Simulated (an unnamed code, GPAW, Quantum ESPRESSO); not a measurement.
# Simulated XPS, UPS and emission spectra of Mg, part 2 of 3

What would valence photoemission of Mg look like, and what sets its shape?

unnamed code, Quantum ESPRESSO 7.5 and GPAW 26.7.0; DFT, PBE, plane-wave PAW, default files, scalar-relativistic (the session's first sound run).

So far. Step 2 (The base run): At the Fermi level the DOS is 1.60 states/eV a cell.

## (3) With PBEsol

This step: DFT, PBEsol, plane-wave PAW, default files, scalar-relativistic (unnamed code).

The run is repeated with PBEsol on the same cell, to see how much the levels hang on the functional.

Input file input.yaml:

```yaml
crystal:
  lattice:
    - [3.1768261656, 0.0, 0.0]
    - [-1.5884130828, 2.7512121628, 0.0]
    - [0.0, 0.0, 10.31886201]
  atoms:
    - { symbol: Mg, position: [0.6666666667, 0.3333333333, 0.75] }
    - { symbol: Mg, position: [0.0, 0.0, 0.5] }
    - { symbol: Mg, position: [0.3333333333, 0.6666666667, 0.25] }
    - { symbol: Mg, position: [0.0, 0.0, 0.0] }
kpoints:
  mp_grid: { grid: [12, 12, 4] }
  band_path:
    path:
      - [[0.0, 0.0, 0.0], [0.5, 0.0, 0.0], [0.333333, 0.333333, 0.0], [0.0, 0.0, 0.0], [0.0, 0.0, 0.5], [0.5, 0.0, 0.5], [0.333333, 0.333333, 0.5], [0.0, 0.0, 0.5]]
      - [[0.5, 0.0, 0.5], [0.5, 0.0, 0.0]]
      - [[0.333333, 0.333333, 0.5], [0.333333, 0.333333, 0.0]]
    npoints: 10
scf:
  occupations: { method: fermi_dirac, width: 0.05 }
  n_extra_bands: 12
hamiltonian:
  xc: pbesol
  pseudopotentials: { kind: paw }
output:
  forces: true
  stress: true
  dos:
    projected: true
    de: 0.05
    e_range: [-28, 12]
    nscf_kmesh: { grid: [24, 24, 6] }
  fatbands: true
```

Launch:

```
dft run input.yaml --threads 4 --pin off --max-ram 8192MiB --backend cpu --events-out ev --progress --plain --runs-dir out
```

Run time: 6.9 s. Hardware: 4 threads of Arm Neoverse V2, shared host; peak memory 0.54 GiB; 27 s of CPU time.

Numbers from this step:

- free energy: -7648.1790 eV
- energy at zero smearing: -7648.1708 eV
- smearing term TS: 0.01640 eV
- Fermi energy: 5.695 eV
- pressure: 0.02310 GPa
- share of occupied states in no projected shell: 0.2705 of the occupied states in the window
- DOS at the Fermi level: 1.603 states/eV/cell

The electronic bands at the labelled points (eV, zero at the Fermi level; # counts the bands kept):

| point | #1 | #2 | #3 | #4 | #5 | #6 | #7 | #8 |
| --- | --- | --- | --- | --- | --- | --- | --- | --- |
| Γ | -7.01 | -5.60 | -5.60 | -1.72 | -1.25 | 5.06 | 5.07 | 11.06 |
| halfway | -5.77 | -4.38 | -4.38 | -0.58 | -0.08 | 3.75 | 4.84 | 5.01 |
| M | -2.17 | -2.15 | -1.10 | -1.07 | -0.52 | -0.48 | 2.77 | 2.94 |
| halfway | -1.78 | -1.76 | -0.72 | -0.69 | -0.12 | -0.10 | 2.59 | 3.14 |
| K | -0.63 | -0.63 | -0.59 | 0.20 | 0.41 | 0.41 | 1.05 | 1.05 |
| halfway | -5.36 | -3.98 | -3.98 | -0.21 | 0.29 | 3.93 | 4.27 | 4.99 |
| Γ | -7.01 | -5.60 | -5.60 | -1.72 | -1.25 | 5.06 | 5.07 | 11.06 |
| halfway | -6.92 | -6.22 | -4.82 | -2.77 | -0.04 | 3.22 | 7.03 | 11.09 |
| A | -6.66 | -6.66 | -3.87 | -3.87 | 1.52 | 1.52 | 9.08 | 9.08 |
| halfway | -5.42 | -5.42 | -2.68 | -2.68 | 2.53 | 2.53 | 4.24 | 4.24 |
| L | -1.89 | -1.89 | -1.77 | -1.77 | 0.68 | 0.68 | 1.14 | 1.14 |
| halfway | -1.51 | -1.51 | -1.38 | -1.38 | 1.04 | 1.04 | 1.46 | 1.46 |
| H | -0.41 | -0.41 | -0.30 | -0.30 | -0.18 | -0.18 | 1.96 | 1.96 |
| halfway | -5.01 | -5.01 | -2.29 | -2.29 | 2.83 | 2.83 | 4.26 | 4.26 |
| A | -6.66 | -6.66 | -3.87 | -3.87 | 1.52 | 1.52 | 9.08 | 9.08 |
| jump to L | -1.89 | -1.89 | -1.77 | -1.77 | 0.68 | 0.68 | 1.14 | 1.14 |
| halfway | -2.09 | -2.07 | -1.45 | -1.42 | -0.01 | 0.02 | 1.96 | 1.97 |
| M | -2.17 | -2.15 | -1.10 | -1.07 | -0.52 | -0.48 | 2.77 | 2.94 |
| jump to H | -0.41 | -0.41 | -0.30 | -0.30 | -0.18 | -0.18 | 1.96 | 1.96 |
| halfway | -0.55 | -0.55 | -0.52 | 0.00 | 0.10 | 0.10 | 1.49 | 1.49 |
| K | -0.63 | -0.63 | -0.59 | 0.20 | 0.41 | 0.41 | 1.05 | 1.05 |

Of the projections kept (Mg s, not projected), the largest for each band there; the rest of the weight can lie on other orbitals:

| point | #1 | #2 | #3 | #4 | #5 | #6 | #7 | #8 |
| --- | --- | --- | --- | --- | --- | --- | --- | --- |
| Γ | Mg s 1.00 | Mg s 0.99 | Mg s 0.99 | not projected 1.00 | Mg s 0.98 | not projected 1.00 | not projected 1.00 | not projected 1.00 |
| M | Mg s 0.57 | Mg s 0.81 | not projected 1.00 | not projected 0.77 | Mg s 0.77 | Mg s 0.94 | not projected 1.00 | not projected 1.00 |
| K | not projected 0.69 | not projected 0.69 | Mg s 0.71 | not projected 1.00 | not projected 1.00 | not projected 1.00 | not projected 0.55 | not projected 0.55 |
| Γ | Mg s 1.00 | Mg s 0.99 | Mg s 0.99 | not projected 1.00 | Mg s 0.98 | not projected 1.00 | not projected 1.00 | not projected 1.00 |
| A | Mg s 1.00 | Mg s 1.00 | Mg s 0.92 | Mg s 0.92 | not projected 0.93 | not projected 0.93 | not projected 1.00 | not projected 1.00 |
| L | not projected 0.56 | not projected 0.56 | Mg s 0.81 | Mg s 0.81 | not projected 0.85 | not projected 0.85 | not projected 0.58 | not projected 0.58 |

The DOS has structure finer than the step of the table below, so its rows give means over 0.5 eV, whole bins alone (the curve runs from -8.47 to 6.83 eV). Peaks (eV: height): total -1.18: 1.82, 0.62: 2.10, 1.73: 2.25, 2.92: 2.34; Mg 3s -2.98: 1.13, 0.53: 0.694; Mg 3p* 1.73: 1.88.

* holds the states left over by the projection beside any projected weight of its own. The DOS by E, zero at the Fermi level; means over each step; values in states/eV/cell:

| E (eV) | total | Mg 3s | Mg 3p* |
| --- | --- | --- | --- |
| -7.5 | 0 | 0 | 0 |
| -7.0 | 0.102 | 0.102 | 6.0e-5 |
| -6.5 | 0.426 | 0.426 | 5.7e-4 |
| -6.0 | 0.615 | 0.613 | 0.00200 |
| -5.5 | 0.761 | 0.755 | 0.00536 |
| -5.0 | 0.886 | 0.873 | 0.0124 |
| -4.5 | 0.998 | 0.972 | 0.0261 |
| -4.0 | 1.10 | 1.05 | 0.0512 |
| -3.5 | 1.20 | 1.11 | 0.0949 |
| -3.0 | 1.30 | 1.13 | 0.167 |
| -2.5 | 1.42 | 1.13 | 0.291 |
| -2.0 | 1.54 | 1.05 | 0.494 |
| -1.5 | 1.56 | 0.858 | 0.697 |
| -1.0 | 1.72 | 0.731 | 0.994 |
| -0.5 | 1.53 | 0.544 | 0.991 |
| 0.0 | 1.63 | 0.605 | 1.02 |
| 0.5 | 1.97 | 0.649 | 1.32 |
| 1.0 | 1.84 | 0.413 | 1.43 |
| 1.5 | 1.86 | 0.345 | 1.51 |
| 2.0 | 1.93 | 0.276 | 1.65 |
| 2.5 | 2.02 | 0.317 | 1.71 |
| 3.0 | 2.17 | 0.284 | 1.88 |
| 3.5 | 2.02 | 0.187 | 1.83 |
| 4.0 | 2.14 | 0.206 | 1.94 |
| 4.5 | 2.18 | 0.198 | 1.98 |
| 5.0 | 2.25 | 0.189 | 2.06 |
| 5.5 | 2.36 | 0.171 | 2.19 |
| 6.0 | 2.43 | 0.139 | 2.29 |
| 6.5 | 2.59 | 0.107 | 2.49 |

Maxima picked by a test of local sharpness, so broad peaks and shoulders can be missing; peaks within 0.45 eV of a curve's cut are left out. Valence peaks, by row:

| photon energy (eV) | binding energy (eV) | height (% of the maximum within 13 eV) | main shell | its share (%) |
| --- | --- | --- | --- | --- |
| 21.2 | 2.65 | 100 | Mg 3s | 97.89 |
| 150 | 2.25 | 100 | Mg 3s | 87.47 |
| 400 | 2.5 | 100 | Mg 3s | 95.11 |
| 1487 | 2.75 | 100 | Mg 3s | 99.07 |
| 8048 | 2.8 | 100 | Mg 3s | 99.88 |

Spectra as before, but with a recipe of its own (widths, and in some runs the light), which changes peak heights and what is resolved: Gaussian 0.6 eV, Lorentzian 0.2 eV plus 0.05 times the binding energy, linear light, analyser at 0°, Fermi edge at 77 K; some photon energies differ too.

Side by side:

| quantity | this run | base run | difference |
| --- | --- | --- | --- |
| DOS at the Fermi level (states/eV/cell) | 1.603 | 1.6024 | 6.0e-4 |

## (4) The same cell in Quantum ESPRESSO

This step: DFT, PBE, plane waves, ultrasoft GBRV pseudopotentials, scalar-relativistic (Quantum ESPRESSO 7.5).

The main run's cell is run in Quantum ESPRESSO, with other potentials, to see which digits hang on the program.

Input file scf.in:

```
&control
  calculation = 'scf'
  prefix = 'pes'
  outdir = './tmp'
  pseudo_dir = './pp'
  tprnfor = .true.
  tstress = .true.
/
&system
  ibrav = 0
  nat = 4
  ntyp = 1
  ecutwfc = 40.0
  ecutrho = 200.0
  occupations = 'smearing'
  nbnd = 32
  smearing = 'fd'
  degauss = 0.00367
/
&electrons
  conv_thr = 4e-09
  mixing_beta = 0.5
  electron_maxstep = 120
/
ATOMIC_SPECIES
Mg 24.3050 mg_pbe_v1.4.uspp.F.UPF
CELL_PARAMETERS angstrom
 3.176826166 0.000000000 0.000000000
 -1.588413083 2.751212163 0.000000000
 0.000000000 0.000000000 10.318862010
ATOMIC_POSITIONS crystal
Mg 0.666666667 0.333333333 0.750000000
Mg 0.000000000 0.000000000 0.500000000
Mg 0.333333333 0.666666667 0.250000000
Mg 0.000000000 0.000000000 0.000000000
K_POINTS automatic
12 12 4 0 0 0
```

Launch:

```
OMP_NUM_THREADS=1 mpirun -n 4 pw.x -nk 4 -in scf.in > scf.out
```

Numbers from this step:

- free energy: -6820.4397 eV
- Fermi energy: 5.496 eV
- pressure: 0.701 GPa

The run ends at a pressure of 0.70 GPa.

## (5) Quantum ESPRESSO: denser mesh

The levels for the density of states are solved on the fixed potential, without another SCF cycle.

nscf.in, as its differences from scf.in of step 4:

```diff
@@ -1,3 +1,3 @@
 &control
-  calculation = 'scf'
+  calculation = 'nscf'
   prefix = 'pes'
@@ -5,4 +5,3 @@
   pseudo_dir = './pp'
-  tprnfor = .true.
-  tstress = .true.
+  verbosity = 'high'
 /
@@ -23,2 +22,3 @@
   electron_maxstep = 120
+  diago_full_acc = .true.
 /
@@ -36,2 +36,2 @@
 K_POINTS automatic
-12 12 4 0 0 0
+18 18 6 0 0 0
```

Launch:

```
OMP_NUM_THREADS=1 mpirun -n 4 pw.x -nk 4 -in nscf.in > nscf.out
```

Numbers from this step:

* Fermi energy: 5.530 eV

## (6) Projected DOS and spectra

projwfc.x splits the states by atom and shell, which the spectra need, since each shell has its own cross section.

Input file projwfc.in:

```
&projwfc
  prefix = 'pes'
  outdir = './tmp'
  filpdos = 'pes'
  ngauss = 0
  degauss = 0.00735
  DeltaE = 0.05
  Emin = -22.47
  Emax = 17.53
/
```

Launch:

```
OMP_NUM_THREADS=1 mpirun -n 4 projwfc.x -nk 4 -in projwfc.in > projwfc.out
```

This step gave:

```
share of occupied states in no projected shell : 0.2784 of the occupied states in the window
DOS at the Fermi level                         : 1.711 states/eV/cell
```

This run's widths, added to any smearing of the DOS itself: Gaussian 0.15 eV, Lorentzian 0.2 eV plus 0.05 an eV of depth. Intensity against binding energy, zero at the Fermi level; values in % of the maximum within 13 eV:

| binding energy (eV) | 21.2 eV | 60 eV | 600 eV | 1486.7 eV | 5950 eV |
| --- | --- | --- | --- | --- | --- |
| -1.0 | 2.91 | 3.38 | 2.95 | 2.84 | 2.77 |
| -0.5 | 5.63 | 6.91 | 5.75 | 5.44 | 5.27 |
| 0.0 | 38.2 | 51.3 | 39.4 | 36.3 | 34.7 |
| 0.5 | 57.5 | 78.7 | 59.4 | 54.4 | 51.8 |
| 1.0 | 74.1 | 93.0 | 75.8 | 71.3 | 68.9 |
| 1.5 | 87.3 | 97.9 | 88.3 | 85.5 | 83.9 |
| 2.0 | 93.1 | 95.9 | 93.4 | 92.4 | 91.5 |
| 2.5 | 95.8 | 93.1 | 95.6 | 95.9 | 95.5 |
| 3.0 | 99.3 | 93.0 | 98.8 | 99.9 | 99.9 |
| 3.5 | 93.5 | 85.5 | 92.8 | 94.3 | 94.5 |
| 4.0 | 90.7 | 81.5 | 89.9 | 91.6 | 91.9 |
| 4.5 | 83.3 | 74.2 | 82.5 | 84.3 | 84.7 |
| 5.0 | 73.7 | 65.2 | 73.0 | 74.6 | 75.0 |
| 5.5 | 63.3 | 55.8 | 62.6 | 64.1 | 64.4 |
| 6.0 | 50.7 | 44.6 | 50.1 | 51.3 | 51.6 |
| 6.5 | 34.8 | 30.6 | 34.4 | 35.2 | 35.4 |
| 7.0 | 15.2 | 13.4 | 15.1 | 15.4 | 15.5 |
| 7.5 | 5.72 | 5.10 | 5.66 | 5.78 | 5.81 |
| 8.0 | 3.23 | 2.91 | 3.21 | 3.27 | 3.28 |
| 8.5 | 2.19 | 1.98 | 2.17 | 2.21 | 2.22 |

Spectra as before, but with a recipe of its own (widths, and in some runs the light), which changes peak heights and what is resolved: Gaussian 0.15 eV, Lorentzian 0.2 eV plus 0.05 times the binding energy, linear light, analyser at 0°, Fermi edge at 300 K; some photon energies differ too.

## (7) Quantum ESPRESSO: bands

The bands are solved at chosen points on the fixed potential.

bands.in, as its differences from nscf.in of step 5:

```diff
@@ -1,3 +1,3 @@
 &control
-  calculation = 'nscf'
+  calculation = 'bands'
   prefix = 'pes'
@@ -35,3 +35,12 @@
 Mg 0.000000000 0.000000000 0.000000000
-K_POINTS automatic
-18 18 6 0 0 0
+K_POINTS crystal
+93
+ 0.00000000 0.00000000 0.00000000 1
+ 0.05000000 0.00000000 0.00000000 1
+ 0.10000000 0.00000000 0.00000000 1
+ 0.15000000 0.00000000 0.00000000 1
+ 0.20000000 0.00000000 0.00000000 1
+ 0.25000000 0.00000000 0.00000000 1
+ ! [... 85 more points ...]
+ 0.33333300 0.33333300 0.05000000 1
+ 0.33333300 0.33333300 0.00000000 1
```

Launch:

```
OMP_NUM_THREADS=1 mpirun -n 4 pw.x -nk 4 -in bands.in > bands.out
```

The electronic bands at the labelled points (eV, zero at the Fermi level; # counts the bands kept):

| point | #1 | #2 | #3 | #4 | #5 | #6 | #7 | #8 |
| --- | --- | --- | --- | --- | --- | --- | --- | --- |
| Γ | -6.95 | -5.54 | -5.54 | -1.65 | -1.19 | 5.13 | 5.14 | 11.13 |
| halfway | -5.71 | -4.32 | -4.32 | -0.52 | -0.01 | 3.82 | 4.91 | 5.08 |
| M | -2.10 | -2.09 | -1.03 | -1.00 | -0.45 | -0.42 | 2.84 | 3.00 |
| halfway | -1.72 | -1.70 | -0.66 | -0.63 | -0.06 | -0.03 | 2.65 | 3.21 |
| K | -0.56 | -0.56 | -0.53 | 0.26 | 0.47 | 0.47 | 1.12 | 1.12 |
| halfway | -5.30 | -3.92 | -3.92 | -0.14 | 0.35 | 4.00 | 4.34 | 5.06 |
| Γ | -6.95 | -5.54 | -5.54 | -1.65 | -1.19 | 5.13 | 5.14 | 11.13 |
| halfway | -6.86 | -6.16 | -4.76 | -2.71 | 0.02 | 3.29 | 7.10 | 11.15 |
| A | -6.60 | -6.60 | -3.81 | -3.81 | 1.58 | 1.58 | 9.15 | 9.15 |
| halfway | -5.36 | -5.36 | -2.62 | -2.62 | 2.60 | 2.60 | 4.31 | 4.31 |
| L | -1.83 | -1.83 | -1.71 | -1.71 | 0.74 | 0.74 | 1.20 | 1.20 |
| halfway | -1.44 | -1.44 | -1.31 | -1.31 | 1.10 | 1.10 | 1.52 | 1.52 |
| H | -0.34 | -0.34 | -0.24 | -0.24 | -0.12 | -0.12 | 2.03 | 2.03 |
| halfway | -4.95 | -4.95 | -2.22 | -2.22 | 2.90 | 2.90 | 4.33 | 4.33 |
| A | -6.60 | -6.60 | -3.81 | -3.81 | 1.58 | 1.58 | 9.15 | 9.15 |
| jump to L | -1.83 | -1.83 | -1.71 | -1.71 | 0.74 | 0.74 | 1.20 | 1.20 |
| halfway | -2.02 | -2.01 | -1.38 | -1.36 | 0.05 | 0.09 | 2.02 | 2.03 |
| M | -2.10 | -2.09 | -1.03 | -1.00 | -0.45 | -0.42 | 2.84 | 3.00 |
| jump to H | -0.34 | -0.34 | -0.24 | -0.24 | -0.12 | -0.12 | 2.03 | 2.03 |
| halfway | -0.49 | -0.49 | -0.46 | 0.07 | 0.16 | 0.16 | 1.56 | 1.56 |
| K | -0.56 | -0.56 | -0.53 | 0.26 | 0.47 | 0.47 | 1.12 | 1.12 |

Of the bands kept, 4 cross the Fermi level on this path.

## (8) The same cell in GPAW

This step: DFT, PBE, PAW datasets of GPAW, plane waves, scalar-relativistic (GPAW 26.7.0).

GPAW, with its own PAW datasets and plane waves, is a further check on the main run's cell.

Input file run.py:

```python
import json
import numpy as np
from ase import Atoms
from ase.parallel import paropen
from gpaw import GPAW, PW, FermiDirac, Mixer, MixerDif, setup_paths

atoms = Atoms(['Mg', 'Mg', 'Mg', 'Mg'],
              cell=[[3.176826, 0.0, 0.0], [-1.588413, 2.751212, 0.0], [0.0, 0.0, 10.318862]],
              scaled_positions=[[0.666667, 0.333333, 0.75], [0.0, 0.0, 0.5], [0.333333, 0.666667, 0.25], [0.0, 0.0, 0.0]],
              pbc=(True, True, True))
params = dict(mode=PW(420),
              xc='PBE',
              kpts={'size': (12, 12, 4), 'gamma': True},
              occupations=FermiDirac(0.05),
              nbands=-12,
              maxiter=200,
              txt='gs.txt')
atoms.calc = calc = GPAW(**params)
atoms.get_potential_energy()
ef = calc.get_fermi_level()
nk, ns = len(calc.get_ibz_k_points()), calc.get_number_of_spins()
out = dict(free=atoms.get_potential_energy(force_consistent=True), ef=ef, nel=calc.get_number_of_electrons(), cell=atoms.cell[:], frac=atoms.get_scaled_positions(wrap=False),
           eig=[[calc.get_eigenvalues(k, s) for k in range(nk)] for s in range(ns)], forces=atoms.get_forces(apply_constraint=False))
dense = calc.fixed_density(kpts={'size': (18, 18, 6), 'gamma': True}, txt='dos.txt')
out['eig_dense'] = [[dense.get_eigenvalues(k, s) for k in range(len(dense.get_ibz_k_points()))] for s in range(ns)]
dos = dense.dos(shift_fermi_level=False)
e = ef + np.arange(-28, 12, 0.05)
out['e'], out['dos'] = e - ef, dos.raw_dos(e, width=0.1)
kpts = [[0.0, 0.0, 0.0], [0.05, 0.0, 0.0], [0.1, 0.0, 0.0], [0.15, 0.0, 0.0], ..., [0.333333, 0.333333, 0.0]]  # list cut here
bands = calc.fixed_density(kpts=kpts, symmetry='off', txt='bands.txt', convergence={'bands': -3})
out['band_e'] = [[bands.get_eigenvalues(k, s) for k in range(len(kpts))] for s in range(ns)]
with paropen('out.json', 'w') as f:
    json.dump(out, f, default=lambda a: a.tolist())
```

Launch:

```
OMP_NUM_THREADS=1 mpirun -n 4 gpaw python run.py > run.log
```

This step gave:

```
free energy            : -6.310 eV
Fermi energy           : 3.613 eV
DOS at the Fermi level : 1.958 states/eV/cell
```

The electronic bands at the labelled points (eV, zero at the Fermi level; # counts the bands kept):

| point | #1 | #2 | #3 | #4 | #5 | #6 | #7 | #8 |
| --- | --- | --- | --- | --- | --- | --- | --- | --- |
| Γ | -6.95 | -5.54 | -5.54 | -1.65 | -1.18 | 5.13 | 5.14 | 11.13 |
| halfway | -5.71 | -4.32 | -4.32 | -0.52 | -0.01 | 3.82 | 4.91 | 5.08 |
| M | -2.11 | -2.09 | -1.03 | -1.01 | -0.45 | -0.42 | 2.84 | 3.00 |
| halfway | -1.72 | -1.70 | -0.66 | -0.63 | -0.06 | -0.03 | 2.65 | 3.21 |
| K | -0.56 | -0.56 | -0.53 | 0.26 | 0.47 | 0.47 | 1.12 | 1.12 |
| halfway | -5.30 | -3.92 | -3.92 | -0.14 | 0.35 | 4.00 | 4.34 | 5.06 |
| Γ | -6.95 | -5.54 | -5.54 | -1.65 | -1.18 | 5.13 | 5.14 | 11.13 |
| halfway | -6.86 | -6.15 | -4.76 | -2.71 | 0.02 | 3.29 | 7.10 | 11.16 |
| A | -6.59 | -6.59 | -3.81 | -3.81 | 1.58 | 1.58 | 9.16 | 9.16 |
| halfway | -5.36 | -5.36 | -2.62 | -2.62 | 2.60 | 2.60 | 4.31 | 4.31 |
| L | -1.83 | -1.83 | -1.71 | -1.71 | 0.74 | 0.74 | 1.20 | 1.20 |
| halfway | -1.44 | -1.44 | -1.31 | -1.31 | 1.10 | 1.10 | 1.52 | 1.52 |
| H | -0.34 | -0.34 | -0.24 | -0.24 | -0.12 | -0.12 | 2.03 | 2.03 |
| halfway | -4.95 | -4.95 | -2.22 | -2.22 | 2.90 | 2.90 | 4.33 | 4.33 |
| A | -6.59 | -6.59 | -3.81 | -3.81 | 1.58 | 1.58 | 9.16 | 9.16 |
| jump to L | -1.83 | -1.83 | -1.71 | -1.71 | 0.74 | 0.74 | 1.20 | 1.20 |
| halfway | -2.03 | -2.01 | -1.38 | -1.36 | 0.06 | 0.09 | 2.02 | 2.03 |
| M | -2.11 | -2.09 | -1.03 | -1.01 | -0.45 | -0.42 | 2.84 | 3.00 |
| jump to H | -0.34 | -0.34 | -0.24 | -0.24 | -0.12 | -0.12 | 2.03 | 2.03 |
| halfway | -0.49 | -0.49 | -0.46 | 0.07 | 0.16 | 0.16 | 1.56 | 1.56 |
| K | -0.56 | -0.56 | -0.53 | 0.26 | 0.47 | 0.47 | 1.12 | 1.12 |

The DOS has structure finer than the step of the table below, so its rows give means over 0.5 eV, whole bins alone (the curve runs from -8.1 to 5 eV). Peaks (eV: height): -0.30: 2.10, 0.70: 2.58, 1.30: 2.02, 1.60: 2.45, 2.80: 2.76, 3.50: 2.70, 4.50: 2.97.

DOS against E, zero at the Fermi level; means over each step:

E (eV), DOS (states/eV/cell) and a bar:
```
     -7.5       0.00 
     -7.0       0.08 #
     -6.5       0.40 #####
     -6.0       0.60 ########
     -5.5       0.74 #########
     -5.0       0.87 ###########
     -4.5       1.02 #############
     -4.0       1.09 ##############
     -3.5       1.16 ###############
     -3.0       1.32 #################
     -2.5       1.33 #################
     -2.0       1.50 ###################
     -1.5       1.61 ####################
     -1.0       1.69 #####################
     -0.5       1.54 ###################
      0.0       1.65 #####################
      0.5       1.93 ########################
      1.0       1.82 #######################
      1.5       1.92 ########################
      2.0       1.94 ########################
      2.5       1.95 #########################
      3.0       2.00 #########################
      3.5       2.25 ############################
      4.0       1.95 #########################
      4.5       2.37 ##############################
```

(Continued in part 3 of 3.)

[Logs are printed without paths, hosts, clocks, repeated set-up lines and the standing remarks that a program may print on its own settings, such as how far it seeks lower states.]

[Hosts, paths, dates, database ids (printed as entryN), source tags and the programs' standing remarks are cut or masked in the printed files.]

[Maps of the electrostatic potential energy from the unnamed code leave out the sawtooth potential of an applied field or a dipole correction, so their vacuum need not be flat; work functions include it.]

[Peak lists hold at most the 14 tallest peaks of each spectrum; further lines can be left out.]
